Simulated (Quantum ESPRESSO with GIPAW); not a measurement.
**19F and 7Li NMR of LiF, calculated**

Aim: the magnetic shielding of every site in LiF.

Calculated with Quantum ESPRESSO with GIPAW 8.0dev (patched build); DFT, PBEsol, plane-wave PAW (pslibrary 1.0.0 recipes), scalar-relativistic, GIPAW; a patched development version of the program.

### 1. Set-up

The structure is hexagonal, space group P6_3mc (No. 186). The conventional cell has a = 3.061 Å, b = 3.061 Å, c = 4.807 Å, α = 90.00°, β = 90.00°, γ = 120.00°. Nearest to F lie 4 Li at 1.85 to 1.86 Å. Nearest to Li lie 4 F at 1.85 to 1.86 Å. Farther neighbours and most contacts between anions are not listed.

Coordinates:

```cif
data_structure
_symmetry_space_group_name_H-M 'P6_3mc'
_symmetry_Int_Tables_number 186
_cell_length_a 3.0609
_cell_length_b 3.0609
_cell_length_c 4.8073
_cell_angle_alpha 90.000
_cell_angle_beta 90.000
_cell_angle_gamma 120.000
_cell_volume 39.01
loop_
_atom_site_label
_atom_site_type_symbol
_atom_site_symmetry_multiplicity
_atom_site_Wyckoff_symbol
_atom_site_fract_x
_atom_site_fract_y
_atom_site_fract_z
_atom_site_occupancy
F1 F 2 b 0.66667 0.33333 0.49384 1
Li1 Li 2 b 0.66667 0.33333 0.88115 1
```

The cell is a computed entry of the Materials Project; it need not be the form that is stable at ambient conditions.

A relaxation of the atoms beforehand (Quantum ESPRESSO with GIPAW) moved none by more than 0.003 Å.

### 2. The SCF step

The shielding is a linear response of the occupied states, which this run provides. It is converged far beyond what an energy needs, since the response uses the wavefunctions themselves. No empty states are asked for: the response is solved without them. The mesh has a spacing of 0.34 Å⁻¹ at most. The PAW files were made with ld1.x from the pslibrary 1.0.0 recipes, with GIPAW reconstruction switched on (the recipe of F slightly mended, as the packaged one fails to give a sound file).

The input, scf.in:

```
&control
  calculation = 'scf'
  prefix = 'x'
  outdir = './tmp/'
  pseudo_dir = './'
/
&system
  ibrav = 0
  nat = 4
  ntyp = 2
  ecutwfc = 55
  ecutrho = 330
  nbnd = 10
/
&electrons
  conv_thr = 1.0d-10
  mixing_beta = 0.7
  electron_maxstep = 100
/
ATOMIC_SPECIES
  F 18.998 F.pbesol-n-kjpaw_psl.1.0.0-gipaw.UPF
  Li 6.940 Li.pbesol-sl-kjpaw_psl.1.0.0-gipaw.UPF
CELL_PARAMETERS angstrom
  3.06093982 0.00000000 0.00000000
  -1.53046991 2.65085164 0.00000000
  0.00000000 0.00000000 4.80732457
ATOMIC_POSITIONS crystal
  F 0.66666667 0.33333333 0.49384374
  F 0.33333333 0.66666667 0.99384374
  Li 0.66666667 0.33333333 0.88115426
  Li 0.33333333 0.66666667 0.38115426
K_POINTS automatic
  7 7 4 0 0 0
```

Started as:

```sh
> mpirun -np 4 pw.x -nk 4 -in scf.in > scf.out
```

The log of the run:

```text
using ibrav=0 with symmetry is DISCOURAGED, use correct ibrav instead

     bravais-lattice index     =            0
     lattice parameter (alat)  =       5.7843  a.u.
     unit-cell volume          =     263.2330 (a.u.)^3
     number of atoms/cell      =            4
     number of atomic types    =            2
     number of electrons       =        20.00
     number of Kohn-Sham states=           10
     kinetic-energy cutoff     =      55.0000  Ry
     charge density cutoff     =     330.0000  Ry
     scf convergence threshold =      1.0E-10
     mixing beta               =       0.7000
     number of iterations used =            8  plain     mixing
     Exchange-correlation= SLA-PW-PSX-PSC
                           (   1   4  10   8   0   0   0)
[...]
F                 7.00    18.99800     F ( 1.00)
     Li                3.00     6.94000     Li( 1.00)

     12 Sym. Ops. (no inversion) found ( 6 have fractional translation)
[...]
number of k points=    24
[...]
Dense  grid:    26609 G-vectors     FFT dimensions: (  36,  36,  54)

     Smooth grid:    14485 G-vectors     FFT dimensions: (  27,  27,  48)

     Check: negative core charge=   -0.000003

     Initial potential from superposition of free atoms

     starting charge      19.9904, renormalised to      20.0000
     Starting wfcs are   18 randomized atomic wfcs

     Self-consistent Calculation

     iteration #  1     ecut=    55.00 Ry     beta= 0.70
     Davidson diagonalization with overlap
     ethr =  1.00E-02,  avg # of iterations =  1.0

     total energy              =    -147.75275855 Ry
     estimated scf accuracy    <       0.36052770 Ry

     iteration #  2     ecut=    55.00 Ry     beta= 0.70
     Davidson diagonalization with overlap
     ethr =  1.80E-03,  avg # of iterations =  3.5

     total energy              =    -147.85893659 Ry
     estimated scf accuracy    <       0.31825871 Ry

     iteration #  3     ecut=    55.00 Ry     beta= 0.70
     Davidson diagonalization with overlap
     ethr =  1.59E-03,  avg # of iterations =  2.0

     total energy              =    -147.92010012 Ry
     estimated scf accuracy    <       0.00196739 Ry

[...]
total energy              =    -147.92230310 Ry
[...]
iteration # 10     ecut=    55.00 Ry     beta= 0.70
     Davidson diagonalization with overlap
     ethr =  4.36E-12,  avg # of iterations =  1.2

     total energy              =    -147.92230310 Ry
     estimated scf accuracy    <          5.1E-10 Ry

     iteration # 11     ecut=    55.00 Ry     beta= 0.70
     Davidson diagonalization with overlap
     ethr =  2.56E-12,  avg # of iterations =  2.2

     End of self-consistent calculation
     [one-electron energies left out]

!    total energy              =    -147.92230310 Ry
     total all-electron energy =      -428.778316 Ry
     estimated scf accuracy    <          1.3E-12 Ry

     The total energy is the sum of the following terms:
     one-electron contribution =     -67.48117552 Ry
     hartree contribution      =      41.09675103 Ry
     xc contribution           =     -26.19373519 Ry
     ewald contribution        =     -74.10675339 Ry
     one-center paw contrib.   =     -21.23739004 Ry

     convergence has been achieved in  11 iterations
[...]
JOB DONE.
```

The job ended after 4.7 s (4 MPI ranks of Arm Neoverse V1, shared host; peak memory 0.27 GiB).

It converged in 11 cycles to an estimated accuracy of 1e-12 Ry, on 24 irreducible k-points.

### 3. Magnetic response

The job finds the current that a weak uniform field induces (applied as a long wave, q_gipaw) and the field that this current makes at each nucleus. On atoms with p or d valence electrons much of the paramagnetic part arises close to the nucleus, where the PAW partial waves rebuild the true states. pawproj makes the reconstruction use the PAW data sets' own projectors.

The input, nmr.in:

```
&inputgipaw
  job = 'nmr'
  prefix = 'x'
  tmp_dir = './tmp/'
  restart_mode = 'from_scratch'
  verbosity = 'low'
  q_gipaw = 0.01
  spline_ps = .true.
  conv_threshold = 1.0d-11
  use_nmr_macroscopic_shape = .false.
  pawproj(1) = .true.
  pawproj(2) = .true.
/
```

Started as:

```sh
> mpirun -np 4 gipaw.x -in nmr.in > nmr.out
```

The log of the run:

```text
[banner, memory and clock lines left out]
[a note of our patched build left out]

     Parallelizing q-star over 1 images

     IMPORTANT: XC functional enforced from input :
     Exchange-correlation= PBESOL
                           (   1   4  10   8   0   0   0)
     Any further DFT definition will be discarded
     Please, verify this is what you really want

     Check: negative core charge=   -0.000003
[...]
WARNING: some symmetry operations do not permute x, y and z, so the susceptibility and the shape term are
     wrong: all shieldings move alike (in wurtzite BN nosym gave 13 and 6 ppm more at 3 and 6 points an axis).
     Run pw.x with nosym, and raise the mesh until the susceptibility stays

     alpha_pv=     79.4655 eV

     spline_ps is .false., expect some extrapolation errors

     q-space interpolation up to    66.00 Rydberg

     GIPAW job: nmr
     NMR macroscopic correction: no
[...]
Computing the magnetic susceptibility     isolve=0    ethr=  0.1000E-10
     Starting from scratch
     k-point #    1 of    24      pool #  1    cpu time:       0.4
[...]
End of magnetic susceptibility calculation

     f-sum rule (1st term):
           -15.0971         -0.0000          0.0000
            -0.0000        -15.0971          0.0000
             0.0000         -0.0000        -15.0909

     f-sum rule (2nd term):
            -0.6629          0.0000         -0.0000
             0.0000         -0.6629          0.0000
            -0.0000          0.0000         -0.6690

     f-sum rule (should be   -15.7549):
           -15.7599         -0.0000         -0.0000
            -0.0000        -15.7599          0.0000
            -0.0000         -0.0000        -15.7599

[... susceptibilities left out ...]
     Contributions to the NMR chemical shifts: -------------------------------

     Macroscopic shape contribution in ppm:                    0.00
             0.0000          0.0000          0.0000
             0.0000          0.0000          0.0000
             0.0000          0.0000          0.0000

     Core contribution in ppm:

     Atom  1  F   pos: (  0.500000  0.288675  0.775601)  core sigma:         305.83
     Atom  2  F   pos: ( -0.000000  0.577350  1.560870)  core sigma:         305.83
     Atom  3  Li  pos: (  0.500000  0.288675  1.383887)  core sigma:           0.00
     Atom  4  Li  pos: ( -0.000000  0.577350  0.598618)  core sigma:           0.00

     Bare contribution in ppm:

     Atom  1  F   pos: (  0.500000  0.288675  0.775601)  bare sigma:         103.78
[...]
Atom  2  F   pos: ( -0.000000  0.577350  1.560870)  bare sigma:         103.78
[...]
Atom  3  Li  pos: (  0.500000  0.288675  1.383887)  bare sigma:          14.02
[...]
Atom  4  Li  pos: ( -0.000000  0.577350  0.598618)  bare sigma:          14.02
[...]
Diamagnetic contribution in ppm:

     Atom  1  F   pos: (  0.500000  0.288675  0.775601)  dia sigma:          43.45
[...]
Atom  2  F   pos: ( -0.000000  0.577350  1.560870)  dia sigma:          43.45
[...]
Atom  3  Li  pos: (  0.500000  0.288675  1.383887)  dia sigma:          69.23
[...]
Atom  4  Li  pos: ( -0.000000  0.577350  0.598618)  dia sigma:          69.23
[...]
Paramagnetic contribution in ppm:

     Atom  1  F   pos: (  0.500000  0.288675  0.775601)  para sigma:         209.04
[...]
Atom  2  F   pos: ( -0.000000  0.577350  1.560870)  para sigma:         209.04
[...]
Atom  3  Li  pos: (  0.500000  0.288675  1.383887)  para sigma:          -2.04
[...]
Atom  4  Li  pos: ( -0.000000  0.577350  0.598618)  para sigma:          -2.04
[...]
Paramagnetic US occ-occ contribution in ppm:

     Atom  1  F   pos: (  0.500000  0.288675  0.775601)  para_oo sigma:          -0.95
[...]
Atom  2  F   pos: ( -0.000000  0.577350  1.560870)  para_oo sigma:          -0.95
[...]
Atom  3  Li  pos: (  0.500000  0.288675  1.383887)  para_oo sigma:          -0.01
[...]
Atom  4  Li  pos: ( -0.000000  0.577350  0.598618)  para_oo sigma:          -0.01
[...]
Paramagnetic US L_R Q_R contribution in ppm:

     Atom  1  F   pos: (  0.500000  0.288675  0.775601)  para_lq sigma:        -299.71
[...]
Atom  2  F   pos: ( -0.000000  0.577350  1.560870)  para_lq sigma:        -299.71
[...]
Atom  3  Li  pos: (  0.500000  0.288675  1.383887)  para_lq sigma:          -0.30
[...]
Atom  4  Li  pos: ( -0.000000  0.577350  0.598618)  para_lq sigma:          -0.30
[...]
Total NMR chemical shifts in ppm: ---------------------------------------
     (adopting the Simpson convention for anisotropy and asymmetry)-----------

     Atom  1  F   pos: (  0.500000  0.288675  0.775601)  Total sigma:         361.43
           361.3077          0.0000          0.0000
             0.0000        361.3077         -0.0000
             0.0000         -0.0000        361.6710

     F       1    anisotropy:      0.36    eta:    0.0000
[...]
Atom  2  F   pos: ( -0.000000  0.577350  1.560870)  Total sigma:         361.43
[... its tensor is left out ...]
     Atom  3  Li  pos: (  0.500000  0.288675  1.383887)  Total sigma:          80.89
            81.1783          0.0000          0.0000
             0.0000         81.1783         -0.0000
             0.0000         -0.0000         80.3185

     Li      3    anisotropy:     -0.86    eta:    0.0000
[...]
Atom  4  Li  pos: ( -0.000000  0.577350  0.598618)  Total sigma:          80.89
[... its tensor is left out ...]
```

Run time: 56 s. Hardware: 4 MPI ranks; peak memory 0.22 GiB.

The f-sum rule is met to 0.0050 of 15.8 (0.03 %). Converged shieldings require that this miss be small, but a small miss does not prove them. gipaw.x warns that with these symmetry operations the susceptibility and the shape term are unreliable; the other terms are not touched.

From the symmetric part of each tensor, with principal values σ11 ≤ σ22 ≤ σ33: σ_iso is their mean, the span is σ33 − σ11 and the skew 3(σ_iso − σ22)/span. (gipaw.x prints an anisotropy in another convention.)

| site | atom no. | atoms in cell | σ_iso (ppm) | span (ppm) | skew |
| --- | --- | --- | --- | --- | --- |
| F | 1 | 2 | 361.4 | 0.4 | 1.00 |
| Li | 3 | 2 | 80.89 | 0.86 | -1.00 |

The macroscopic shape term is switched off. For a spherical sample the valence susceptibility of this run would add about 6 ppm to every site, a rough estimate, since the susceptibility converges slowly and lacks part of the PAW terms, above all in hexagonal and trigonal cells. Differences within the crystal don't depend on it, but shieldings of different compounds can't be compared to better than a few ppm without it.

An axis of order three or more runs through F and Li, so two principal values coincide and the skew is ±1.

7Li also has a quadrupolar coupling here. It is not given: on PAW files the efg job of this gipaw.x leaves out the augmentation charge of neighbouring atoms and can miss by tens of per cent.

### 4. NMR parameters by site

Spectra are read against a reference compound, and shifts rise as shieldings fall. A slope other than one corrects for the functional's tendency to overstate or understate differences of shielding. For ¹H and ⁷Li, with little paramagnetic shielding, slope and scatter come mostly from geometry, vibration and the shape term.

To turn shieldings into shifts, lines fitted to measured solids are used. 19F: δ = (91.4 − σ) / 1.246, zero at CFCl3, fitted to 13 measured values, from BaF2, BaLiF3, CdF2, InF3, K3YF6, KF, MgF2, NaF and YF3 and others, with a scatter of 7.1 ppm r.m.s. (this compound left out) (CaF2 and ScF3 fall off this line, as semilocal functionals put their cations' empty d or f shells too low, and are left out), on σ without the shape term; 7Li: δ = (87.51 − σ), zero at aqueous Li+, fitted to 7 measured values, from Li2CO3, Li2O, Li2S, Li2Si2O5, LiBr, LiCl and LiPF6, with a scatter of 1.0 ppm r.m.s. (this compound left out), with σ taken with the shape term of a sphere (5.5 ppm here). Kinds of site that fitted badly were split off after the misses were seen, so the scatter is that of the points kept.

Covalently bonded atoms count as neighbours within 1.18 times the sum of their radii. Otherwise a cation's neighbours lie within 1.2 times its shortest bond (1.3 for large cations, each anion's radius taken off where they differ), and an anion's are the cations that count it.

| site | atom no. | atoms in cell | surroundings | bonds (Å) | δ_iso (ppm) |
| --- | --- | --- | --- | --- | --- |
| F | 1 | 2 | bound to Li4 | 1.85 to 1.86 | -216.8 |
| Li | 3 | 2 | LiF4 | 1.85 to 1.86 | 1.08 |

Simulated spectrum, 19F MAS at 62.5 kHz, 14.1 T (565.1 MHz), lines broadened by 2 ppm; rigid lattice, with dipolar and J couplings left out: a single narrow line at -216.8 ppm.

### 5. What came out

* 19F shift: -216.8 ppm
* 7Li shift: 1.08 ppm

**Reading.** 19F has one site (bound to Li4), with isotropic shift -216.8 ppm. 7Li has one site (LiF4), with isotropic shift 1.08 ppm. No sound run at another cutoff or mesh is at hand, so convergence rests on the f-sum rule and on experience with these files. This build of gipaw.x prints that it is not audited and that its numbers are no references by themselves. It also reports spline_ps as false although the input sets it; why was not traced. The sphere term behind these shifts is unreliable in hexagonal and trigonal cells, by up to a few ppm.

[Banner, clock, file and message-heading lines were taken out of the pw.x and gipaw.x logs.]

[Logs are printed without paths, hosts, clocks, repeated set-up lines and the standing remarks that a program may print on its own settings, such as how far it seeks lower states.]

[Hosts, paths, dates, database ids (printed as entryN), source tags and the programs' standing remarks are cut or masked in the printed files.]

[Where no reference line passes its bar on scatter, no shift is given, so a measured shift of this compound may stand uncompared.]
